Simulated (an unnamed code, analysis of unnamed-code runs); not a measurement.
# Li6Br3N (P2_1/c), nudged elastic band: V_Br hop (3.8 Å) (q = 0)

Wanted: path and barrier of a jump of Br in Li6Br3N (P2_1/c) at charge 0. The case: V_Br hop (3.8 Å), in a cell of 40 host atoms with 1 Br taken out.

Calculated with the unnamed code; plane-wave PAW DFT, PBEsol; nudged elastic band between two relaxed defect structures.

## 1. Set-up

The cell holds 39 atoms: 24 Li, 11 Br and 4 N. Cell: a = 8.816 Å, b = 8.816 Å, c = 10.790 Å, α = 66.5°, β = 113.5°, γ = 88.8°. It derives from Li6Br3N (space group P2_1/c). Nearest the centre at fractional (0.056, 0.933, 0.371): Li23 at 1.87 Å, Br32 at 1.91 Å, Li8 at 2.24 Å, Li19 at 2.64 Å, Li12 at 3.03 Å, Li6 at 3.22 Å, Li18 at 3.46 Å, Li16 at 3.50 Å.

Structure file:

```xyz
39
Lattice="6.1667 6.2999 -0.0116 -6.1667 6.2999 0.0116 -6.1277 0.0000 8.8814" Properties=species:S:1:pos:R:3 pbc="T T T"
Li   -2.4733    2.7081    6.2096
Li   -2.4733    9.0080    6.2096
Li  -10.7092    5.2734    8.6276
Li   -4.5425    5.2734    8.6160
Li   -1.5852    7.3265    0.2654
Li    4.5815    7.3265    0.2538
Li   -1.4787    4.1765    4.1753
Li   -1.4787   10.4764    4.1753
Li   -4.6490    2.1234    4.7061
Li   -4.6490    8.4233    4.7061
Li   -0.9849    4.7947    0.6708
Li   -0.9849   11.0946    0.6708
Li   -6.7182    5.8581    7.1125
Li   -0.5515    5.8581    7.1008
Li   -4.0487    4.6552    5.1115
Li   -4.0487   10.9551    5.1115
Li   -3.6544    3.5918    2.6718
Li   -3.6544    9.8917    2.6718
Li   -5.5762    6.7418    1.7806
Li    0.5905    6.7418    1.7689
Li   -5.1428    1.5053    8.2106
Li   -5.1428    7.8052    8.2106
Li   -2.0790    1.6447    3.7699
Li   -2.0790    7.9446    3.7699
Br   -0.0212    3.0128    2.2969
Br   -0.0212    9.3128    2.2969
Br   -6.1064    3.2871    6.5845
Br   -6.1064    9.5870    6.5845
Br   -9.2518    6.4370    6.7493
Br   -3.0851    6.4370    6.7376
Br   -3.0426    6.1628    2.1438
Br    3.1241    6.1628    2.1321
Br   -3.0834    3.1500    0.0058
Br    3.0834    3.1500   -0.0058
Br    0.0195    6.2999    4.4349
N    -3.0638    3.1500    4.4407
N    -3.0638    9.4499    4.4407
N     0.0000    0.0000    0.0000
N     0.0000    6.2999    0.0000
```

The cell's shortest repeat is 8.8 Å.

## 2. Relaxation of the start point, charge 0

The ends come first: from an unrelaxed start the top is counted from too high an energy, and the barrier comes out too low. Small random displacements break the symmetry of the ideal sites, so that the defect can distort if it gains by it. The cell holds an odd number of electrons, so the run is spin-polarised with the moment held at 1 μB.

q0_M1.start/input.yaml reads:

```yaml
crystal:
  lattice:
    - [6.16672471, 6.29991558, -0.01161901]
    - [-6.16672471, 6.29991558, 0.01161901]
    - [-6.12768378, 0.0, 8.88140991]
  atoms:
    - { symbol: Li, position: [0.36196013, 0.06790239, 0.69955842] }
    - { symbol: Li, position: [0.86196013, 0.56790239, 0.69955842] }
    - { symbol: Li, position: [0.03235465, 0.80470051, 0.9704135] }
    - { symbol: Li, position: [0.53235465, 0.30470051, 0.9704135] }
    - { symbol: Li, position: [0.46764535, 0.69529949, 0.0295865] }
    - { symbol: Li, position: [0.96764535, 0.19529949, 0.0295865] }
    - { symbol: Li, position: [0.44529949, 0.21764535, 0.4704135] }
    - { symbol: Li, position: [0.94529949, 0.71764535, 0.4704135] }
    - { symbol: Li, position: [0.05470051, 0.28235465, 0.5295865] }
    - { symbol: Li, position: [0.55470051, 0.78235465, 0.5295865] }
    - { symbol: Li, position: [0.3381532, 0.42291461, 0.07542085] }
    - { symbol: Li, position: [0.8381532, 0.92291461, 0.07542085] }
    - { symbol: Li, position: [0.31790239, 0.61196013, 0.80044158] }
    - { symbol: Li, position: [0.81790239, 0.11196013, 0.80044158] }
    - { symbol: Li, position: [0.32708539, 0.4118468, 0.57542085] }
    - { symbol: Li, position: [0.82708539, 0.9118468, 0.57542085] }
    - { symbol: Li, position: [0.13803987, 0.43209761, 0.30044158] }
    - { symbol: Li, position: [0.63803987, 0.93209761, 0.30044158] }
    - { symbol: Li, position: [0.18209761, 0.88803987, 0.19955842] }
    - { symbol: Li, position: [0.68209761, 0.38803987, 0.19955842] }
    - { symbol: Li, position: [0.1618468, 0.07708539, 0.92457915] }
    - { symbol: Li, position: [0.6618468, 0.57708539, 0.92457915] }
    - { symbol: Li, position: [0.17291461, 0.0881532, 0.42457915] }
    - { symbol: Li, position: [0.67291461, 0.5881532, 0.42457915] }
    - { symbol: Br, position: [0.36605329, 0.11218162, 0.25895602] }
    - { symbol: Br, position: [0.86605329, 0.61218162, 0.25895602] }
    - { symbol: Br, position: [0.13394671, 0.38781838, 0.74104398] }
    - { symbol: Br, position: [0.63394671, 0.88781838, 0.74104398] }
    - { symbol: Br, position: [0.13781838, 0.88394671, 0.75895602] }
    - { symbol: Br, position: [0.63781838, 0.38394671, 0.75895602] }
    - { symbol: Br, position: [0.36218162, 0.61605329, 0.24104398] }
    - { symbol: Br, position: [0.86218162, 0.11605329, 0.24104398] }
    - { symbol: Br, position: [0.0, 0.5, 0.0] }
    - { symbol: Br, position: [0.5, 0.0, 0.0] }
    - { symbol: Br, position: [0.75, 0.25, 0.5] }
    - { symbol: "N", position: [0.25, 0.25, 0.5] }
    - { symbol: "N", position: [0.75, 0.75, 0.5] }
    - { symbol: "N", position: [0.0, 0.0, 0.0] }
    - { symbol: "N", position: [0.5, 0.5, 0.0] }
basis:
  ecutwfc: 420
  xc_grid: 2
hamiltonian:
  xc: pbesol
kpoints:
  mp_grid: { grid: [1, 1, 1], shift: [0.25, 0.25, 0.25] }
magnetization:
  spin_polarized: true
  initial_magnetization: 1
  spin_locking: { lock_magnetization: hard }
scf:
  occupations: { method: fixed }
  max_iter: 60
output:
  forces: true
relax:
  f_tol: 0.02
  max_steps: 70
  random_displacement: { amplitude: 0.03, seed: 2963 }
```

The run is started by

```
$ dft run input.yaml --threads 4 --pin off --max-ram 7536MiB --backend cpu --events-out ev --progress --plain --runs-dir out
```

Numbers of over 12 decimals in the logs are rounded to 6 here.

The log of the run:

```text
[... repeated set-up lines and file paths are left out, and long positions are rounded to six places ...]
The last accepted step is kept in <dir> (removed where the run ends without a failure and the disk answers)
Engine: dft, aarch64-unknown-linux-gnu
Pseudopotentials: kind: paw
Pseudopotential: Li, paw, valence charge 3, recommended cutoff 420 eV (normal), Li.paw
Pseudopotential: Br, paw, valence charge 7, recommended cutoff 420 eV (normal), Br.paw
Pseudopotential: N, paw, valence charge 5, recommended cutoff 420 eV (normal), N.paw
Functional definition: PBEsol
  exchange = pbesol_x
  correlation = pbesol_c
Crystal: 39 atoms, lattice volume = 689.186 Å³
Basis set: ecut = 420 eV, 13477 PW (Γ), exchange–correlation on 120×120×150 points (8 copies of the dense FFT grid, shifted against one another)
Bands: 124, of which v1, the nominal top of the filled ones, is band 85 counted from 1 (84 counted from 0)
Symmetry: 1 space group operations
k-points: 1
Non-local potential: Li, projectors of the file, l = 0: 3, l = 1: 2, l = 2: 1
Non-local potential: Br, projectors of the file, l = 0: 2, l = 1: 2, l = 2: 2
Non-local potential: N, projectors of the file, l = 0: 2, l = 1: 2, l = 2: 1
PAW form: soft (Blöchl's): semilocal exchange-correlation on the pseudo side does not see the compensation charge
PAW frozen core: Br, regenerated for the run's functional, and the local potential with it (the file was generated under x = pbe(κ = 0.804, μ = 0.219515), c = pbe(β = 0.066725))
PAW frozen core: N, regenerated for the run's functional, and the local potential with it (the file was generated under x = pbe(κ = 0.804, μ = 0.219515), c = pbe(β = 0.066725))
PAW one-centre angular grid: Li, 110 points (default); XC on 64 Gauss nodes
PAW one-centre angular grid: Br, 110 points (default); XC on 64 Gauss nodes
PAW one-centre angular grid: N, 110 points (default); XC on 64 Gauss nodes
Initial density: superposition of atomic densities (chi_scale 0.1, normalization cell, long waves kept (reshape's long-wave potential 0.18 eV rms))
Starting moments: Σ|m| = 1 μB on 39 of 39 sites
Initial wavefunctions: pseudopotential atomic-orbital guess
Functional: x = pbesol(κ = 0.804, μ = 0.123457), c = pbesol(β = 0.046)
SCF iter   1: F=—  HF=-36559.223138 eV  |F-HF|=—  |Δ(HF+E_count)|=         —  Δρ=3.90e-2 (↑3.71e-2 ↓3.90e-2)  dr2=9.59e1  dr2_m=4.40e-2  M=1.000 μB ∫|m|=1.003 μB  β_m=0.30  ethr=3.10e-3  ⟨swp⟩=6.0  Hψ=820  notcnv=0  defer=72
preconditioner: auto → Resta (q_TF=auto, 2.158 Å⁻¹)  ε∞=3.6  [insulator: Δε(μ)=1.112 eV  Ē_g=8.435 eV  n_scr=112 (ndim 8)  ℏωp=13.5 eV  f_vac=0.000  ε∞_Penn≈3.6]
spin=Collinear: Resta preconditioning applied to the charge; magnetization (m = ρ↑ − ρ↓) channel mixes plain (no charge-response kernel on spin).
SCF iter   2: F=—  HF=-36538.007991 eV  |F-HF|=—  |Δ(HF+E_count)|=    2.12e1  Δρ=1.82e-2 (↑1.65e-2 ↓1.82e-2)  dr2=2.90e1  dr2_m=2.48e-2  M=1.000 μB ∫|m|=1.007 μB  β_m=0.43  ethr=3.10e-3  ⟨swp⟩=3.0  Hψ=397  notcnv=0  defer=69
SCF iter   3: F=—  HF=-36529.076941 eV  |F-HF|=—  |Δ(HF+E_count)|=    8.93e0  Δρ=1.08e-2 (↑1.04e-2 ↓1.08e-2)  dr2=4.67e0  dr2_m=5.02e-3  M=1.000 μB ∫|m|=1.017 μB  β_m=0.68  ethr=3.10e-3  ⟨swp⟩=3.0  Hψ=383  notcnv=0  defer=74
SCF iter   4: F=—  HF=-36527.265059 eV  |F-HF|=—  |Δ(HF+E_count)|=    1.81e0  Δρ=3.51e-3 (↑3.46e-3 ↓3.51e-3)  dr2=8.77e-1  dr2_m=6.97e-5  M=1.000 μB ∫|m|=1.027 μB  β_m=0.82  ethr=2.76e-3  ⟨swp⟩=2.0  Hψ=379  notcnv=0  defer=71
SCF iter   5: F=—  HF=-36527.166955 eV  |F-HF|=—  |Δ(HF+E_count)|=   9.81e-2  Δρ=3.33e-3 (↑3.23e-3 ↓3.33e-3)  dr2=5.43e-1  dr2_m=6.14e-5  M=1.000 μB ∫|m|=1.031 μB  β_m=0.68  ethr=5.19e-4  ⟨swp⟩=3.0  Hψ=303  notcnv=0  defer=74
SCF iter   6: F=—  HF=-36527.085118 eV  |F-HF|=—  |Δ(HF+E_count)|=   8.18e-2  Δρ=1.34e-3 (↑1.31e-3 ↓1.34e-3)  dr2=9.22e-2  dr2_m=7.70e-6  M=1.000 μB ∫|m|=1.029 μB  β_m=0.84  ethr=3.21e-4  ⟨swp⟩=1.5  Hψ=266  notcnv=0  defer=74
SCF iter   7: F=—  HF=-36527.070920 eV  |F-HF|=—  |Δ(HF+E_count)|=   1.42e-2  Δρ=5.40e-4 (↑5.35e-4 ↓5.40e-4)  dr2=1.19e-2  dr2_m=4.82e-7  M=1.000 μB ∫|m|=1.028 μB  β_m=0.62  ethr=5.46e-5  ⟨swp⟩=2.5  Hψ=287  notcnv=0  defer=75
SCF iter   8: F=—  HF=-36527.068944 eV  |F-HF|=—  |Δ(HF+E_count)|=   1.98e-3  Δρ=1.06e-4 (↑9.95e-5 ↓1.06e-4)  dr2=6.02e-4  dr2_m=2.15e-7  M=1.000 μB ∫|m|=1.027 μB  β_m=0.81  ethr=7.04e-6  ⟨swp⟩=2.0  Hψ=288  notcnv=0  defer=75
SCF iter   9: F=—  HF=-36527.069003 eV  |F-HF|=—  |Δ(HF+E_count)|=   5.93e-5  Δρ=2.38e-5 (↑2.24e-5 ↓2.38e-5)  dr2=2.60e-5  dr2_m=1.01e-8  M=1.000 μB ∫|m|=1.027 μB  β_m=0.90  ethr=3.56e-7  ⟨swp⟩=2.0  Hψ=347  notcnv=0  defer=73
SCF iter  10: F=-36527.069001 eV  HF=-36527.069003 eV  |F-HF|=1.57e-6  |Δ(HF+E_count)|=   9.06e-7  Δρ=6.69e-6 (↑6.27e-6 ↓6.69e-6)  dr2=2.08e-6  dr2_m=8.47e-10  M=1.000 μB ∫|m|=1.027 μB  ethr=5.92e-9  ⟨swp⟩=4.0  Hψ=571  notcnv=0
SCF 1 converged in 10 iterations: F = -36527.069001 eV  dr2 = 2.08e-6
  greatest PAW one-centre occupation: 1.000 electrons in one spin orbital (limit 2), on the Li atom at site 0 (counted from 0), in its partial waves of l = 0
relax step   1: F+E_penalty+E_count = -36527.06900095 eV  Δ(F+E_penalty+E_count) = +0.000e0 eV  max|allowed force component| = 4.181e-1 eV/Å  Δτ_max = 0.0000 Å  (10 SCF iters, dr2 threshold 1.00e-5 eV, accepted)
[... the SCF cycles and remarks between the steps are left out from here to the last step ...]
relax step   2: F+E_penalty+E_count = -36527.13516456 eV  Δ(F+E_penalty+E_count) = -6.616e-2 eV  max|allowed force component| = 2.560e-1 eV/Å  Δτ_max = 0.1239 Å  (7 SCF iters, dr2 threshold 1.09e-5 eV, accepted)
relax step   3: F+E_penalty+E_count = -36527.16635697 eV  Δ(F+E_penalty+E_count) = -3.119e-2 eV  max|allowed force component| = 3.377e-2 eV/Å  Δτ_max = 0.2000 Å  (8 SCF iters, dr2 threshold 4.10e-6 eV, accepted)
SCF iter   1: F=—  HF=-36527.177465 eV  |F-HF|=—  |Δ(HF+E_count)|=         —  Δρ=1.14e-3 (↑8.92e-4 ↓1.14e-3)  dr2=3.77e-2  dr2_m=1.60e-4  M=1.000 μB ∫|m|=1.031 μB  β_m=0.30  ethr=1.25e-4  ⟨swp⟩=6.0  Hψ=415  notcnv=0  defer=75
SCF iter   2: F=—  HF=-36527.174207 eV  |F-HF|=—  |Δ(HF+E_count)|=   3.26e-3  Δρ=8.07e-4 (↑6.28e-4 ↓8.07e-4)  dr2=1.75e-2  dr2_m=8.63e-5  M=1.000 μB ∫|m|=1.030 μB  β_m=0.63  ethr=2.23e-5  ⟨swp⟩=1.5  Hψ=265  notcnv=0  defer=75
SCF iter   3: F=—  HF=-36527.172288 eV  |F-HF|=—  |Δ(HF+E_count)|=   1.92e-3  Δρ=1.42e-4 (↑1.33e-4 ↓1.42e-4)  dr2=6.28e-4  dr2_m=1.35e-6  M=1.000 μB ∫|m|=1.030 μB  β_m=0.62  ethr=1.04e-5  ⟨swp⟩=3.0  Hψ=286  notcnv=0  defer=75
SCF iter   4: F=—  HF=-36527.172215 eV  |F-HF|=—  |Δ(HF+E_count)|=   7.30e-5  Δρ=7.22e-5 (↑6.85e-5 ↓7.22e-5)  dr2=1.64e-4  dr2_m=2.58e-7  M=1.000 μB ∫|m|=1.030 μB  β_m=0.61  ethr=3.72e-7  ⟨swp⟩=2.0  Hψ=282  notcnv=0  defer=75
SCF iter   5: F=—  HF=-36527.172205 eV  |F-HF|=—  |Δ(HF+E_count)|=   1.06e-5  Δρ=2.83e-5 (↑2.71e-5 ↓2.83e-5)  dr2=2.73e-5  dr2_m=4.18e-8  M=1.000 μB ∫|m|=1.030 μB  β_m=0.76  ethr=9.69e-8  ⟨swp⟩=2.0  Hψ=277  notcnv=0  defer=65
SCF iter   6: F=—  HF=-36527.172316 eV  |F-HF|=—  |Δ(HF+E_count)|=   1.12e-4  Δρ=7.28e-6 (↑7.28e-6 ↓7.28e-6)  dr2=2.17e-6  dr2_m=4.88e-9  M=1.000 μB ∫|m|=1.030 μB  β_m=0.88  ethr=1.62e-8  ⟨swp⟩=2.0  Hψ=313  notcnv=0  defer=65
SCF iter   7: F=—  HF=-36527.172316 eV  |F-HF|=—  |Δ(HF+E_count)|=   6.14e-8  Δρ=3.69e-6 (↑3.69e-6 ↓3.68e-6)  dr2=4.71e-7  dr2_m=2.41e-10  M=1.000 μB ∫|m|=1.030 μB  β_m=0.69  ethr=1.28e-9  ⟨swp⟩=2.0  Hψ=282  notcnv=0  defer=65
SCF iter   8: F=-36527.172316 eV  HF=-36527.172316 eV  |F-HF|=4.95e-9  |Δ(HF+E_count)|=   7.78e-8  Δρ=7.07e-7 (↑7.07e-7 ↓6.74e-7)  dr2=1.66e-8  dr2_m=1.48e-10  M=1.000 μB ∫|m|=1.030 μB  ethr=5.92e-11  ⟨swp⟩=3.0  Hψ=751  notcnv=0
SCF 4 converged in 8 iterations: F = -36527.172316 eV  dr2 = 1.66e-8
relax step   4: F+E_penalty+E_count = -36527.17231628 eV  Δ(F+E_penalty+E_count) = -5.959e-3 eV  max|allowed force component| = 6.062e-3 eV/Å  Δτ_max = 0.0536 Å  (8 SCF iters, accepted)
SCF converged after 8 iterations
Stability checked in part: among states of this total moment the steps that led to this state did not find it unstable. No probe was made; neither looks for a lower state of another moment (fixed_total_moment; see scf.lower_state_search)
Magnetization: 1.0000 μB (85.0000 up, 84.0000 down)
Absolute magnetization: 1.0307 μB (∫|ρ↑−ρ↓|, with the PAW one-centre terms)
Spin contamination: 0.0019 ħ² per cell (⟨S²⟩ above its minimum at these occupations)
Per-site moments (μB) at R_I (Å): [(0.000211516, 0.789831), (3.379023215542539e-5, 0.788090), (0.000767597, 0.788724), [... 36 left out ...]
Free energy (F): -36527.172316 eV
Harris-Foulkes:  -36527.172316 eV  (|F-HF|=4.95e-9)
Internal energy: -36527.172316 eV  (E = F + TS)
E sigma→0 (E₀):  -36527.172316 eV
Fermi energy:    4.413243 (↑ 4.413243, ↓ 2.962016) eV
--- Per-component energies (eV) ---
  E_band       = -2278.544383
  E_kinetic    = 2523.968381
  E_local      = -6803.236225  (includes V_loc(G=0)·N_el)
  E_nonlocal   = 166.125234
  E_hartree    = 2054.089580
  E_xc         = -3379.328469
  E_vxc        = -1789.433852  (∫ρ·V_xc dr)
  E_paw        = -25190.563687  (= ΣΔE_a)
  E_vpaw       = -484.144620  (= ΣTr[D̂ρ^β])
  E_aug_tail   = 0.000546  (compensation charges beyond the density's cutoff)
  E_ewald      = -5899.355046
  E_core_change = 1.127369  (= ΣΔE_core)
  E_smearing   = -0.000000  (= −TS)
  E_closure    = -0.000000  (closes the sum)
  Σ components = -36527.172316   (vs F -36527.172316, Δ=0.00e0)
--- Forces (eV/Å), atoms counted from 1 ---
  atom   1  Li     0.00229609     0.00085905    -0.00072343
  atom   2  Li     0.00177172     0.00039814     0.00007695
  atom   3  Li    -0.00424185     0.00068072    -0.00269707
  atom   4  Li    -0.00072687    -0.00322654     0.00120888
  atom   5  Li     0.00544372     0.00002501     0.00293283
  atom   6  Li     0.00034521     0.00124470    -0.00181554
  atom   7  Li     0.00000880     0.00402384    -0.00255221
  atom   8  Li    -0.00036904     0.00043883     0.00247056
  atom   9  Li     0.00061725    -0.00355251     0.00056964
  atom  10  Li     0.00108788    -0.00136649    -0.00002880
  atom  11  Li    -0.00022830    -0.00028937     0.00187567
  atom  12  Li     0.00054212     0.00056508     0.00102790
  atom  13  Li     0.00288078     0.00545696    -0.00014026
  atom  14  Li     0.00115015    -0.00103174     0.00202592
  atom  15  Li    -0.00497495     0.00503546    -0.00299478
  atom  16  Li     0.00047238    -0.00407969    -0.00063326
  atom  17  Li    -0.00265775     0.00242765    -0.00142737
  atom  18  Li    -0.00125241    -0.00114898     0.00153156
  atom  19  Li    -0.00331483    -0.00488554    -0.00235619
  atom  20  Li    -0.00055015     0.00045524    -0.00264697
  atom  21  Li    -0.00121286     0.00084527    -0.00130169
  atom  22  Li    -0.00022316    -0.00240468    -0.00054684
  atom  23  Li     0.00245073    -0.00239709     0.00219607
  atom  24  Li    -0.00269859     0.00210329     0.00138132
  atom  25  Br     0.00203959     0.00160288    -0.00152820
  atom  26  Br    -0.00351431    -0.00278101    -0.00561481
  atom  27  Br    -0.00190574     0.00008049     0.00146360
  atom  28  Br     0.00398289     0.00072489     0.00606164
  atom  29  Br    -0.00210203    -0.00124352    -0.00405110
  atom  30  Br     0.00017221     0.00492564     0.00429500
  atom  31  Br     0.00179406     0.00213598     0.00193702
  atom  32  Br    -0.00064344    -0.00441423    -0.00233190
  atom  33  Br    -0.00419606    -0.00226907     0.00176283
  atom  34  Br     0.00501971     0.00260611     0.00110555
  atom  35  Br    -0.00114852    -0.00089168     0.00107195
  atom  36  N      0.00114275     0.00049164    -0.00217325
  atom  37  N      0.00094034    -0.00181697    -0.00025966
  atom  38  N      0.00435514    -0.00390110     0.00244738
  atom  39  N     -0.00256705     0.00456830    -0.00163703
  max |Σ_I F_I| component: 1.81e-5 eV/Å
--- Relaxed structure (4 steps of the walk, 4 accepted, 0 SCFs on fresh bases) ---
  F+E_penalty+E_count = -36527.17231628 eV   max|allowed force component| = 6.062e-3 eV/Å
  atoms:
    - { symbol: Li, position: [0.361245, 0.069008, 0.700704] }
    - { symbol: Li, position: [0.867176, 0.569326, 0.698426] }
    - { symbol: Li, position: [0.015949, 0.812526, 0.957379] }
    - { symbol: Li, position: [0.517023, 0.310230, 0.958747] }
    - { symbol: Li, position: [0.479757, 0.688771, 0.040966] }
    - { symbol: Li, position: [0.985725, 0.189637, 0.042779] }
    - { symbol: Li, position: [0.446269, 0.213460, 0.473699] }
    - { symbol: Li, position: [0.947023, 0.732932, 0.466737] }
    - { symbol: Li, position: [0.053955, 0.285073, 0.527280] }
    - { symbol: Li, position: [0.553373, 0.767512, 0.532785] }
    - { symbol: Li, position: [0.340324, 0.421202, 0.080845] }
    - { symbol: Li, position: [0.840213, 0.927007, 0.077776] }
    - { symbol: Li, position: [0.317055, 0.616532, 0.804458] }
    - { symbol: Li, position: [0.813464, 0.122611, 0.800044] }
    - { symbol: Li, position: [0.323210, 0.416383, 0.569507] }
    - { symbol: Li, position: [0.819307, 0.913332, 0.575335] }
    - { symbol: Li, position: [0.138815, 0.429392, 0.299980] }
    - { symbol: Li, position: [0.633018, 0.931574, 0.301148] }
    - { symbol: Li, position: [0.182518, 0.882353, 0.195332] }
    - { symbol: Li, position: [0.686125, 0.379716, 0.200142] }
    - { symbol: Li, position: [0.159377, 0.077968, 0.919039] }
    - { symbol: Li, position: [0.659354, 0.574722, 0.922503] }
    - { symbol: Li, position: [0.176710, 0.082037, 0.431232] }
    - { symbol: Li, position: [0.681354, 0.587509, 0.424041] }
    - { symbol: Br, position: [0.356362, 0.102514, 0.263260] }
    - { symbol: Br, position: [0.865383, 0.612256, 0.258669] }
    - { symbol: Br, position: [0.143037, 0.397020, 0.736769] }
    - { symbol: Br, position: [0.635919, 0.888351, 0.741414] }
    - { symbol: Br, position: [0.133961, 0.886236, 0.753696] }
    - { symbol: Br, position: [0.628373, 0.397108, 0.749595] }
    - { symbol: Br, position: [0.366370, 0.612984, 0.247674] }
    - { symbol: Br, position: [0.870666, 0.104892, 0.249423] }
    - { symbol: Br, position: [0.000790, 0.499969, -0.000635] }
    - { symbol: Br, position: [0.499191, 0.000376, 0.000483] }
    - { symbol: Br, position: [0.749989, 0.250188, 0.499874] }
    - { symbol: N, position: [0.250022, 0.249219, 0.500402] }
    - { symbol: N, position: [0.750221, 0.750441, 0.499745] }
    - { symbol: N, position: [-0.001095, 0.003641, -0.003087] }
    - { symbol: N, position: [0.500613, 0.496983, 0.003085] }
```

Elapsed: 22 s, on 4 threads of Arm Neoverse V2, shared host; peak memory 1.1 GiB.

(Part 1 of 5 ends here.)

[Logs are printed without paths, hosts, clocks, repeated set-up lines and the standing remarks that a program may print on its own settings, such as how far it seeks lower states.]

[Hosts, paths, dates, database ids (printed as entryN), source tags and the programs' standing remarks are cut or masked in the printed files.]
